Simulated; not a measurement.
## Liquid (K,Li)2CO3 at 900 K (180 atoms): a reference run and its variants

Density of this cell: 1.94 g/cm³. The cell holds 180 atoms: 30 C, 90 O, 23 K and 37 Li. Its edges and angles: a = 13.627 Å, b = 13.627 Å, c = 13.627 Å, α = 90.0°, β = 90.0°, γ = 90.0°. 23 K+, 37 Li+, 30 CO3 2- placed at random, at 1.94 g/cm³; overlaps pushed apart, then 10 ps at 1300 K with harmonic planar carbonate ions with charges +1 on C and -1 on O; Joung-Cheatham ions (J. Phys. Chem. B 112, 9020 (2008)); charges of ions scaled by 0.8. Snapshot after 20 ps at 900 K and fixed volume. The starting density is a measured one.

Geometry: as built.

Reference run: Kohn-Sham DFT, PBE, PAW (set soft_2), plane waves, cutoff 420 eV, Γ point, fermi-dirac smearing of 0.05 eV.

- r.m.s. force component: 2.401 eV/Å
- pressure: 5.78 GPa
- gap (highest filled to lowest empty level): 2.097 eV
- SCF cycles: 10
- time: 32 s on 16 threads of Arm Neoverse V1, shared host

Variants, in no order:
A. cutoff 200 eV
B. k-mesh 2×2×2
C. support functions high
D. functional r2SCAN (500 eV)
E. functional BLYP

Q: Order the variants from the smallest to the largest r.m.s. change of the forces.

B, C, E, D, A.

| variant | Δ force, r.m.s. (meV/Å) | share of r.m.s. force (%) |
| --- | --- | --- |
| B. k-mesh 2×2×2 | 0.259 | 0.0108 |
| C. support functions high | 5.61 | 0.234 |
| E. functional BLYP | 72.9 | 3.04 |
| D. functional r2SCAN (500 eV) | 230 | 9.57 |
| A. cutoff 200 eV | 705 | 29.4 |

[Hosts, paths, dates, database ids (printed as entryN), source tags and the programs' standing remarks are cut or masked in the printed files.]
